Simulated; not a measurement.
# CdBr2 (layers cut from the bulk crystal): band gap by G0W0 on PBEsol, part 2 of 2

Aim: the quasiparticle gap of CdBr2 (layers cut from the bulk crystal), starting from PBEsol.

PBEsol, then G0W0 on it, plane waves, PAW. Known limits of the many-body steps: not at the basis limit; coarse mesh for a sheet; no spin-orbit coupling.

So far. Step 3 (Bands along the symmetry lines): The gap is direct, at Γ.

## 4. The quasiparticle correction

Now the one-shot GW correction: screening in the RPA, then the self-energy of the levels asked for.

This step: G0W0 on PBEsol, plane waves, PAW.

input.yaml

```yaml
crystal:
  lattice:
    - [3.9154684007, 0.0, 0.0]
    - [-1.9577342004, 3.3908951027, 0.0]
    - [0.0, 0.0, 29.5]
  atoms:
    - { symbol: Br, position: [0.0, 0.0, 0.446605206] }
    - { symbol: Cd, position: [0.3333333333, 0.6666666667, 0.5] }
    - { symbol: Br, position: [0.6666666667, 0.3333333333, 0.553394794] }
  periodic: [true, true, false]
kpoints:
  mp_grid: { grid: [6, 6, 1] }
hamiltonian:
  xc: pbesol
scf:
  occupations: { method: fixed }
  convergence: { dr2_threshold: 1.0e-10 }
gw:
  n_empty_bands: 466
  ecut_chi: 65.0
  qp_bands: [v2, c2]
  qp_kpoints: band_edges
  screening: { model: contour_deformation }
```

Launch:

```console
> dft run input.yaml --threads 4 --pin off --max-ram 17510MiB --backend cpu --events-out ev --progress --plain --runs-dir out
```

Numbers of over 12 decimals in the logs are rounded to 6 here.

The log of the run:

```text
[...]
Crystal: 3 atoms, lattice volume = 391.670 Å³
Basis set: ecut = 420 eV, 7755 PW (Γ)
Bands: 21, of which v1, the nominal top of the filled ones, is band 17 counted from 1 (16 counted from 0)
Symmetry: 12 space group operations
[...]
k-points: 7 of 36
[...]
SCF iter   1: F=—  HF=-13659.561608 eV  |F-HF|=—  |Δ(HF+E_count)|=         —  Δρ=1.61e-3  dr2=1.19e-2  ethr=1.77e-3  ⟨swp⟩=7.9  Hψ=894  notcnv=0  defer=15
[...]
SCF iter   8: F=-13659.559979 eV  HF=-13659.559979 eV  |F-HF|=4.00e-11  |Δ(HF+E_count)|=  6.58e-10  Δρ=2.06e-7  dr2=8.14e-11  ethr=1.00e-12  ⟨swp⟩=17.4  Hψ=1239  notcnv=0
SCF 1 converged in 8 iterations: F = -13659.559979 eV  dr2 = 8.14e-11
[...]
G₀W₀ screening: q 1/7
[... further progress lines ...]
SCF converged after 8 iterations
Free energy (F): -13659.559979 eV
[...]
Internal energy: -13659.559979 eV  (E = F + TS)
E sigma→0 (E₀):  -13659.559979 eV
Fermi energy:    -7.096912 eV
[...]
--- Band table (eV; the first three rows and the last of 7) ---
  k-point 0: bands = [... 13 lower, -7.5651, -7.5651, -7.0969, -7.0969, -3.7457, -1.8498 (-1.8498°), -0.2753, -0.1682]
  k-point 1: bands = [... 13 lower, -7.9353, -7.8265, -7.7588, -7.1449, -3.0352, -0.9825 (-0.9825°), -0.1698, 0.0236]
  k-point 2: bands = [... 13 lower, -8.5886, -8.3104, -7.5967, -7.2322, -2.9673, -1.0532, 0.6096, 0.9190]
  k-point 6: bands = [... 13 lower, -9.4580, -9.1786, -7.6421, -7.6421, -2.6606, 0.2223, 0.2223, 2.1262]
  ° read free of the cell's end (the report's vacuum.weakly_bound_levels)
--- G₀W₀: contour deformation, 6 samples at zero and on the imaginary axis and 3 off it, 36 q-points, 466 empty bands' worth ---
  eigenvalues of the whole cell's RPA ε∞ on this k-mesh (on a slab, of 1 + 4πα/V) = 1.1508, 1.6967, 1.6967; static W/v taken at q = 0 is 0.724688
  bands read: the sum over 483 bands ends inside a degenerate multiplet in 1 slot, whose members it reads at an even weight; the widest, k=0: bands 483 to 484 (counted from 1) at 1/2 each
  gw.qp_kpoints: band_edges: 7 of 7 stored k-points solved, in 1 pass; an edge of the gap read off the rows below is read off those points alone
    ik  band        ε_KS         Σx   Σc(E_QP)       V_xc       Z   E_QP_lin       E_QP  E_QP is
     0    16     -7.0969   -21.5413     2.3164   -18.1254  0.7839    -8.2170    -8.1963  root
     0    17     -7.0969   -21.5413     2.3164   -18.1254  0.7839    -8.2170    -8.1963  root
     0    18     -3.7457    -9.3467    -2.9224   -13.3964  0.8290    -2.6053    -2.6184  root
     0    19     -1.8498    -5.9921    -3.2591   -10.2861  0.8348    -0.8018    -0.8149  root
     1    16     -7.7588   -20.3357     2.4083   -16.7358  0.7779    -8.9793    -8.9503  root
     1    17     -7.1449   -21.2510     2.3074   -17.8379  0.7831    -8.2716    -8.2504  root
     1    18     -3.0352   -10.4457    -3.0916   -14.7986  0.8181    -1.7547    -1.7739  root
     1    19     -0.9825    -5.9586    -3.2475   -10.2414  0.8315     0.0683     0.0527  root
     2    16     -7.5967   -20.5322     2.4564   -16.8595  0.7778    -8.8427    -8.8130  root
     2    17     -7.2322   -21.2399     2.3443   -17.7707  0.7821    -8.3795    -8.3570  root
     2    18     -2.9673   -10.0312    -3.2990   -14.6413  0.8155    -1.6347    -1.6563  root
     2    19     -1.0532    -5.8946    -3.2329   -10.1726  0.8322     0.0072    -0.0082  root
     3    16     -7.4873   -21.0409     2.4656   -17.3665  0.7796    -8.7246    -8.6961  root
     3    17     -7.2730   -21.3191     2.3689   -17.8159  0.7818    -8.4304    -8.4073  root
     3    18     -3.3351    -9.4589    -3.2106   -13.9238  0.8203    -2.0625    -2.0810  root
     3    19     -1.1307    -6.1957    -3.3025   -10.5826  0.8293    -0.0305    -0.0464  root
     4    16     -7.6171   -20.6665     2.3974   -17.0992  0.7787    -8.8138    -8.7870  root
     4    17     -7.4698   -20.5797     2.3897   -17.0111  0.7796    -8.6753    -8.6487  root
     4    18     -2.6287   -10.9748    -3.3598   -15.7172  0.8090    -1.2199    -1.2462  root
     4    19     -0.3294    -5.3360    -3.0122    -9.3162  0.8359     0.6539     0.6385  root
     5    16     -7.6870   -20.6566     2.4520   -17.0092  0.7773    -8.9113    -8.8823  root
     5    17     -7.4391   -20.9483     2.4300   -17.3284  0.7799    -8.6562    -8.6291  root
     5    18     -2.8509   -10.2437    -3.3133   -14.8937  0.8131    -1.4910    -1.5143  root
     5    19     -0.3973    -6.6234    -3.3867   -11.1462  0.8220     0.7608     0.7387  root
     6    16     -7.6421   -20.6727     2.4710   -16.9931  0.7772    -8.8803    -8.8507  root
     6    17     -7.6421   -20.6727     2.4710   -16.9931  0.7772    -8.8803    -8.8507  root
     6    18     -2.6606   -10.4064    -3.3765   -15.1525  0.8104    -1.2653    -1.2911  root
     6    19      0.2223    -6.7471    -3.5403   -11.4669  0.8121     1.4276     1.4018  root
```

Wall time 2.4 min (4 threads of Arm Neoverse V2, shared host); peak memory 3 GiB.

This step gave:

* bands summed: 483
* plane waves in the screening matrix: 501
* q-points in the mesh: 36
* G0W0 gap on the mesh: 5.578 eV
* k of the valence top: 0, 0, 0
* k of the conduction bottom: 0, 0, 0
* starting gap on the mesh: 3.351 eV
* Z at the valence top: 0.7839
* Z at the conduction bottom: 0.8290
* least direct G0W0 gap on the computed points: 5.578 eV

The gap on the mesh goes from 3.35 eV to 5.58 eV, a correction of +2.23 eV. Between the two edge states, bare exchange in place of the xc potential would open the gap by 7.47 eV, and correlation takes back 5.24 eV.

Limits: finite bands, cutoff and mesh; coarse mesh for a sheet; no spin-orbit coupling. v1 is the top filled band, c1 the lowest empty one. The levels before and after the correction (eV, zero at the valence-band top of each column):

|  | conduction bottom | valence top |
| --- | --- | --- |
| Kohn-Sham | 3.35 | 0.00 |
| G0W0 | 5.58 | 0.00 |

|  | level | occupation | energy (eV) |
| --- | --- | --- | --- |
| Kohn-Sham | Γ v2-v1 | 2 | 0.000 |
| Kohn-Sham | Γ c1 | 0 | 3.351 |
| Kohn-Sham | Γ c2 | 0 | 5.247 |
| G0W0 | Γ v2-v1 | 2 | 0.000 |
| G0W0 | Γ c1 | 0 | 5.578 |
| G0W0 | Γ c2 | 0 | 7.381 |

The parts of the quasiparticle energy at the two band edges (eV; QP = start + Σx + Σc − Vxc):

| run | edge | start | Σx | Σc | Vxc | Z | QP |
| --- | --- | --- | --- | --- | --- | --- | --- |
| G0W0 | valence top | -7.10 | -21.54 | 2.32 | -18.13 | 0.78 | -8.20 |
| G0W0 | conduction bottom | -3.75 | -9.35 | -2.92 | -13.40 | 0.83 | -2.62 |

## 5. Spin-orbit coupling

The many-body steps leave out spin-orbit coupling, so its effect is taken from a two-component run, with twice the bands.

This step: DFT, PBEsol with spin-orbit coupling, plane waves, PAW.

input.yaml, the sections that differ from step 4:

```yaml
kpoints:
  mp_grid: { grid: [6, 6, 1] }
  band_path:
    path: [[0.0, 0.0, 0.0], [0.5, 0.0, 0.0], [0.3333333333, 0.3333333333, 0.0]]
    npoints: 1
scf:
  occupations: { method: fixed }
  n_extra_bands: 10
magnetization:
  noncollinear: true
  spin_orbit: true
output:
  eigenvalues: true
  forces: true
  stress: true
# crystal, hamiltonian: as in step 4
# gw: removed
```

The log of the run:

```text
[...]
non-collinear run that drives no moment, with spin-orbit: no starting moment large enough to seed its density (crystal.atoms[].spin), no starting occupations that ask for one, no magnetisation constraint and no magnetic field, so the semilocal B_xc is pinned to zero
Crystal: 3 atoms, lattice volume = 391.670 Å³
Basis set: ecut = 420 eV, 7755 PW (Γ), exchange–correlation on 54×54×400 points (8 copies of the dense FFT grid, shifted against one another)
Bands: 44, of which v1, the nominal top of the filled ones, is band 34 counted from 1 (33 counted from 0)
Symmetry: 12 space group operations + 12 with time reversal
[...]
k-points: 7 of 36
Projection manifold: j_resolved (fully-relativistic pseudo-atomic orbitals)
[...]
SCF iter   1: F=—  HF=-13663.339051 eV  |F-HF|=—  |Δ(HF+E_count)|=         —  Δρ=1.19e-2  dr2=1.34e0  dr2_m=0.00e0 (ungated)  ethr=3.10e-3  |M|=0.00e0 ∫|m|=0.00e0 μB  |m|>n=0.0e0 m-floor=0.0e0 τ_xc=0.0e0  β_m=0.30  ⟨swp⟩=11.1  Hψ=789  notcnv=0  defer=42
[...]
SCF iter   8: F=-13662.905344 eV  HF=-13662.905344 eV  |F-HF|=9.45e-9  |Δ(HF+E_count)|=   8.97e-9  Δρ=1.38e-6  dr2=1.29e-8  dr2_m=0.00e0 (ungated)  ethr=2.94e-10  |M|=0.00e0 ∫|m|=0.00e0 μB  |m|>n=0.0e0 m-floor=0.0e0 τ_xc=0.0e0  ⟨swp⟩=32.6  Hψ=1584  notcnv=0
SCF 1 converged in 8 iterations: F = -13662.905344 eV  dr2 = 1.29e-8
[...]
SCF converged after 8 iterations
Magnetization: |M| = 0.0000 μB,  M = (+0.0000, +0.0000, +0.0000) μB
Absolute magnetization: 0.0000 μB (∫|m|)
  site 0: m = (+0.0000, +0.0000, +0.0000) μB, |m| = 0.0000 μB  (R = 1.14 Å)
  site 1: m = (+0.0000, +0.0000, +0.0000) μB, |m| = 0.0000 μB  (R = 1.14 Å)
  site 2: m = (+0.0000, +0.0000, +0.0000) μB, |m| = 0.0000 μB  (R = 1.14 Å)
Free energy (F): -13662.905344 eV
[...]
Internal energy: -13662.905344 eV  (E = F + TS)
E sigma→0 (E₀):  -13662.905344 eV
Fermi energy:    -6.931803 eV
[...]
--- Forces (eV/Å), atoms counted from 1 ---
  atom   1  Br    -0.00000000    -0.00000000    -0.03439585
  atom   2  Cd     0.00000000     0.00000000     0.00000000
  atom   3  Br     0.00000000     0.00000000     0.03439585
  max |Σ_I F_I| component: 1.85e-17 eV/Å
--- 2D stress c σ (N/m, compression-positive) ---
        0.597294       0.000000       0.000000
        0.000000       0.597294       0.000000
        0.000000       0.000000       0.000000
  P = ½ c Tr σ = 0.5973 N/m
--- Band table (eV; the first three rows and the last of 7) ---
  k-point 0: bands = [... 30 lower, -7.2607, -7.2607, -6.9318, -6.9318, -3.7377, -3.7377, -1.8567 (-1.8567°), -1.8567 (-1.8567°), ... 6 higher]
  k-point 1: bands = [... 30 lower, -7.6520, -7.6520, -7.1126, -7.1126, -3.0282, -3.0282, -0.9941 (-0.9941°), -0.9941 (-0.9941°), ... 6 higher]
  k-point 2: bands = [... 30 lower, -7.6353, -7.6353, -7.1784, -7.1784, -2.9615, -2.9615, -1.0583, -1.0583, ... 6 higher]
  k-point 6: bands = [... 30 lower, -7.6760, -7.6760, -7.5819, -7.5819, -2.6567, -2.6567, 0.1686, 0.1686, ... 6 higher]
  ° read free of the cell's end (the report's vacuum.weakly_bound_levels)
```

Elapsed: 8.9 s, on 4 threads; peak memory 1.3 GiB.

This step gave:

```yaml
gap: 3.194 eV
valence_top_at: Γ
conduction_bottom_at: Γ
least_direct_gap: 3.194 eV
cell_height: 29.5 Å
thickness_between_outer_atoms: 3.150 Å
ionisation_potential_top_face: 6.932 eV
electron_affinity_top_face: 3.738 eV
```

The gap stands −0.16 eV against PBEsol.

With spin-orbit coupling the PBEsol gap goes from 3.351 eV to 3.194 eV, a change of −0.157 eV, read at the same corners and edge points and on the mesh. Added to the G0W0 gap, 5.578 eV, it gives 5.421 eV.

## 6. Outcome

| Item | Value |
| --- | --- |
| PBEsol gap | 3.35 eV, direct |
| G0W0 gap on the mesh | 5.58 eV, from k = Γ to k = Γ |
| with the spin-orbit change | 5.42 eV |
| GW settings | 6×6×1 mesh, 466 empty bands, screening to 65 eV |
| known limits | not at the basis limit; coarse mesh for a sheet |

In words: The correction moves the gap on the mesh from 3.35 eV to 5.58 eV (+2.23 eV): the valence edge shifts by −1.10 eV and the conduction edge by +1.13 eV on the run's own scale; in a sheet such absolute shifts are far from their band limit. Z is 0.78 and 0.83 at the edges, as usual for well-defined quasiparticles. The GW step took 2.4 min, about 54 times the 2.7 s of the PBEsol step. The run is at finite bands, cutoff and mesh; with a second rung (209 bands and 36 eV gave 5.61 eV, 483 bands and 65 eV 5.58 eV), a line in one over the bands estimates the limit at 5.56 eV on this mesh. The mesh in the plane is coarse for a sheet; gap and any exciton binding can still move on denser ones.

[Paths, hosts, dates, memory and timing lines, banners, echoed tables and standing remarks are left out of the program output.]

[Logs are printed without paths, hosts, clocks, repeated set-up lines and the standing remarks that a program may print on its own settings, such as how far it seeks lower states.]

[Runs of the session that timed out or met a known fault of the program may be left out.]

[Cells called generated may have been cut or substituted from an entry of the Crystallography Open Database or the Materials Project.]

[Hosts, paths, dates, database ids (printed as entryN), source tags and the programs' standing remarks are cut or masked in the printed files.]
